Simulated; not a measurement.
## NaTiO2: parallel and opposed starts

Does NaTiO2 prefer parallel or opposed moments?

Program: an electronic-structure code. Level of theory: r²SCAN with U = 1.2 eV on Ti d; plane-wave spin-polarised DFT, collinear, default PAW files, self-consistent single point. Results are calculated unless marked as measured.

This is a report of a sequence of runs, with most program output left out.

In doubt: couplings from runs with rigid moments are approximate, which bears on exchange couplings and what follows from them.

**1. The structure**

Symmetry: R-3m, No. 166, trigonal system. The conventional cell has a = 3.013 Å, b = 3.013 Å, c = 16.197 Å, α = 90.00°, β = 90.00°, γ = 120.00°. Na has 6 O at 2.35 Å nearest. Nearest to Ti lie 6 O at 2.07 Å. Nearest to O lie 3 Ti at 2.07 Å and 3 Na at 2.35 Å. Farther neighbours and most contacts between anions are not listed.

This is not the lowest state: the start «ferro +» had converged 10 meV an atom lower before its run was cut in a later stage, so the results are those of an excited state.

**2. Order 1, typed as ferro +**

All moments start parallel, the simplest order.

Contents of input.yaml:

```yaml
crystal:
  lattice:
    - [1.50659145, 0.8698309792, 5.3990454898]
    - [-1.50659145, 0.8698309792, 5.3990454898]
    - [0.0, -1.7396619585, 5.3990454898]
  atoms:
    - { symbol: Na, position: [0.0, 0.0, 0.0] }
    - { symbol: Ti, position: [0.5, 0.5, 0.5], spin: 1.0 }
    - { symbol: O, position: [0.76380361, 0.76380361, 0.76380361] }
    - { symbol: O, position: [0.23619639, 0.23619639, 0.23619639] }
magnetization:
  spin_polarized: true
kpoints:
  mp_grid: { grid: [12, 12, 12] }
hamiltonian:
  xc: r2scan
  hubbard: { sites: [{ species: Ti, l: d, u_eff: 1.2 }] }
scf:
  occupations: { method: fermi_dirac, width: 0.1 }
checkpoint:
  write: ground.run
  compress: false
  write_wavefunctions: false
  write_every: 100000
```

Launch:

```console
dft run input.yaml --threads 2 --pin off --max-ram 5120MiB --backend cpu --events-out ev --progress --plain --runs-dir out
```

Wall time 8 min (2 threads of Arm Neoverse V2, shared host); peak memory 2.9 GiB.

The run was cut off at the time limit after its SCF loop had closed; no result of it is taken.

**3. Run 2 (antiferro q=(1/2,1/2,1/2) +−)**

Wavevectors q are in fractions of the reciprocal vectors of the first cell as typed.

Now an order with opposed moments, at the same cutoff and smearing.

This order needs a doubled cell of 8 atoms.

input.yaml, the sections that differ from step 2:

```yaml
crystal:
  lattice:
    - [3.0131829, 1.7396619584, 10.7980909796]
    - [0.0, 1.7396619584, 10.7980909796]
    - [1.50659145, -0.8698309793, 10.7980909796]
  atoms:
    - { symbol: Na, position: [0.0, 0.0, 0.0] }
    - { symbol: Na, position: [0.5, 0.0, 0.0] }
    - { symbol: Ti, position: [0.75, 0.5, 0.5], spin: 1.0 }
    - { symbol: Ti, position: [0.25, 0.5, 0.5], spin: -1.0 }
    - { symbol: O, position: [0.618098195, 0.76380361, 0.76380361] }
    - { symbol: O, position: [0.118098195, 0.76380361, 0.76380361] }
    - { symbol: O, position: [0.881901805, 0.23619639, 0.23619639] }
    - { symbol: O, position: [0.381901805, 0.23619639, 0.23619639] }
kpoints:
  mp_grid: { grid: [6, 12, 12] }
output:
  write_density: true
  write_potential: true
  elf: true
  volumetric_format: npy
# magnetization, hamiltonian, scf, checkpoint: as in step 2
```

Wall time 90 s (2 threads); peak memory 2 GiB; 3 min of CPU time.

Site moment by atom:

```csv
atom,site moment (μB)
Na1,0.000
Na2,0.000
Ti3,0.693
Ti4,-0.693
O5,0.000
O6,0.000
O7,0.000
O8,0.000
```

The run ends antiferromagnetic, with moments up to 0.693 μB.

**4. Run 3 (antiferro q=(0,0,1/2) +−)**

A self-consistent run from these starting moments shows which magnetic state they lead to.

To compare like with like, the orbital state of the lowest run so far is carried over.

This order needs a doubled cell of 8 atoms.

This run holds the same structure in another cell (a 11.345 → 5.672 Å, b 10.937 → 5.672 Å, c 10.937 → 11.345 Å, α 15.8 → 30.8°, β 15.4 → 30.8°, γ 15.4 → 30.8°).

Contents of input.yaml:

```yaml
crystal:
  lattice:
    - [1.50659145, 0.8698309792, 5.3990454898]
    - [-1.50659145, 0.8698309792, 5.3990454898]
    - [0.0, -3.479323917, 10.7980909796]
  atoms:
    - { symbol: Na, position: [0.0, 0.0, 0.0] }
    - { symbol: Na, position: [0.0, 0.0, 0.5] }
    - { symbol: Ti, position: [0.5, 0.5, 0.25], spin: 1.0 }
    - { symbol: Ti, position: [0.5, 0.5, 0.75], spin: -1.0 }
    - { symbol: O, position: [0.76380361, 0.76380361, 0.381901805] }
    - { symbol: O, position: [0.76380361, 0.76380361, 0.881901805] }
    - { symbol: O, position: [0.23619639, 0.23619639, 0.118098195] }
    - { symbol: O, position: [0.23619639, 0.23619639, 0.618098195] }
magnetization:
  spin_polarized: true
kpoints:
  mp_grid: { grid: [12, 12, 6] }
hamiltonian:
  xc: r2scan
  hubbard:
    occupation_matrices:
      a1_more:
        matrix:
          - [0.2335, 0.0, 0.0, 0.0, 0.0]
          - [0.0, 0.3904, 0.0, 0.0, 0.1404]
          - [0.0, 0.0, 0.3904, 0.1404, 0.0]
          - [0.0, 0.0, 0.1404, 0.3431, 0.0]
          - [0.0, 0.1404, 0.0, 0.0, 0.3431]
      a1_less:
        matrix:
          - [0.0964, 0.0, 0.0, 0.0, 0.0]
          - [0.0, 0.1666, 0.0, 0.0, -0.0578]
          - [0.0, 0.0, 0.1666, -0.0578, 0.0]
          - [0.0, 0.0, -0.0578, 0.1442, 0.0]
          - [0.0, -0.0578, 0.0, 0.0, 0.1442]
    sites:
      - { site: 2, l: d, u_eff: 1.2, starting_ns: [{ spin: up, occupation_matrix: a1_more }, { spin: down, occupation_matrix: a1_less }] }
      - { site: 3, l: d, u_eff: 1.2, starting_ns: [{ spin: up, occupation_matrix: a1_less }, { spin: down, occupation_matrix: a1_more }] }
scf:
  occupations: { method: fermi_dirac, width: 0.1 }
  lower_state_search: "off"
checkpoint:
  write: ground.run
  compress: false
  write_wavefunctions: false
  write_every: 100000
```

The job ended after 2 min (2 threads; peak memory 1.9 GiB; 3.9 min of CPU time).

Site moment by atom:

```csv
atom,site moment (μB)
Na1,0.000
Na2,0.000
Ti3,0.537
Ti4,-0.537
O5,0.014
O6,-0.014
O7,0.014
O8,-0.014
```

The run ends antiferromagnetic, with moments up to 0.537 μB.

**5. Order 4, typed as antiferro q=(0,1/2,1/2) +−**

The shells start from the occupation matrices of the lowest run so far, in the hope that the orders share one orbital state.

The cell is doubled to 8 atoms to hold this order.

This run holds the same structure in another cell (b 5.672 → 11.345 Å, c 11.345 → 10.937 Å, α 30.8 → 15.4°, β 30.8 → 27.0°).

input.yaml, the sections that differ from step 4:

```yaml
crystal:
  lattice:
    - [1.50659145, 0.8698309792, 5.3990454898]
    - [-3.0131829, 1.7396619584, 10.7980909796]
    - [-1.50659145, -0.8698309793, 10.7980909796]
  atoms:
    - { symbol: Na, position: [0.0, 0.0, 0.0] }
    - { symbol: Na, position: [0.0, 0.5, 0.0] }
    - { symbol: Ti, position: [0.5, 0.0, 0.5], spin: 1.0 }
    - { symbol: Ti, position: [0.5, 0.5, 0.5], spin: -1.0 }
    - { symbol: O, position: [0.76380361, 0.0, 0.76380361] }
    - { symbol: O, position: [0.76380361, 0.5, 0.76380361] }
    - { symbol: O, position: [0.23619639, 0.0, 0.23619639] }
    - { symbol: O, position: [0.23619639, 0.5, 0.23619639] }
kpoints:
  mp_grid: { grid: [12, 6, 12] }
# magnetization, hamiltonian, scf, checkpoint: as in step 4
```

Elapsed: 2.1 min, on 2 threads; peak memory 2 GiB; 4.1 min of CPU time.

The run ends antiferromagnetic, with moments up to 0.537 μB.

**6. The states side by side**

Lowest of the starts tried; no proof of the ground state. Ranking, by row:

```csv
typed order,final state,order kept,energy over the lowest (meV an atom),energy (meV a magnetic atom),largest moment (μB),net moment (μB a cell),atoms
"antiferro q=(1/2,1/2,1/2) +-",antiferromagnetic,yes,0,0,0.693,0,8
"antiferro q=(0,0,1/2) +-",antiferromagnetic,yes,22.15,88.61,0.537,0,8
"antiferro q=(0,1/2,1/2) +-",antiferromagnetic,yes,22.16,88.63,0.537,0,8
```

**7. Do the couplings give these energies?**

Couplings from a run on the lowest state (rigid moments), the nearest shells, then any above a tenth of the largest J:

```csv
pair,distance (Å),mean J (meV),range within the shell (meV)
Ti–Ti,3.01,11.7,0
Ti–Ti,5.22,-0.192,0
Ti–Ti,5.67,-0.0327,0
Ti–Ti,6.03,0.193,0
Ti–Ti,6.42,-0.00116,0
Ti–Ti,7.09,-0.0195,0
Ti–Ti,7.97,-0.0788,0
Ti–Ti,8.28,-9.9e-4,0
```

With E = −Σ J e·e over ordered pairs, summed pair by pair out to 11.74 Å, the orders cost (meV a magnetic atom):

```csv
typed order,self-consistent,from the couplings
"antiferro q=(1/2,1/2,1/2) +-",0.0,0.0
"antiferro q=(0,0,1/2) +-",88.6,88.7
"antiferro q=(0,1/2,1/2) +-",88.6,88.4
```

**8. Summary of results**

```json
{
 "lowest of the finished runs": "antiferromagnetic (typed antiferro q=(1/2,1/2,1/2) +−)",
 "largest site moment in that state": "0.693 μB",
 "net moment a cell in that state": "0 μB",
 "next state": "antiferromagnetic, 88.6 meV a magnetic atom higher"
}
```

**Reading.** Of the runs that finished, the antiferromagnetic state from the start «antiferro q=(1/2,1/2,1/2) +−» lies lowest, with moments up to 0.693 μB, 89 meV a magnetic atom below the next, another antiferromagnetic state. The ranking misses a lower state: the start «ferro +» had converged 10 meV an atom below the lowest ranked state before its run was cut in a later stage. When it was cut no result file was written. The couplings rank the orders otherwise than the self-consistent runs; why was not tested. Not in the ranking, since the run did not finish: «ferro +». When it was cut, «ferro +» had a Harris–Foulkes energy 1.8 meV an atom below the lowest ranked state, so the ranking may miss the ground state. These are free energies at a smearing of 0.1 eV; extrapolated to zero width the step to the next state is 102 meV a magnetic atom.

What this leaves open: Only free energies at a smearing of 0.1 eV are compared; with states at the Fermi level the differences shift at zero width. Only 3 distinct collinear end states were compared; further patterns, canted and longer-period orders are not in the ranking. This is not the lowest state: the start «ferro +» had converged 10 meV an atom lower before its run was cut in a later stage, so the results are those of an excited state. The cell is a computed entry of a database, at its computed volume; whether it is the phase that this substance takes at low temperature was not checked, so the results belong to this structure alone. This state has no gap, for one spin at least. Whether the real crystal is a metal was not checked: correlation or a distortion that this level or cell lacks can open a gap in such compounds, and a U can create order in a metal.

[Logs and program files are shortened in this print: banners, set-up blocks, solver, clock and traceback lines can be left out without a mark of their own.]

[Logs are printed without paths, hosts, clocks, repeated set-up lines and the standing remarks that a program may print on its own settings, such as how far it seeks lower states.]

[Hosts, paths, dates, database ids (printed as entryN), source tags and the programs' standing remarks are cut or masked in the printed files.]

[Where a cell is said to come from a database of computed structures, the database is the Materials Project.]
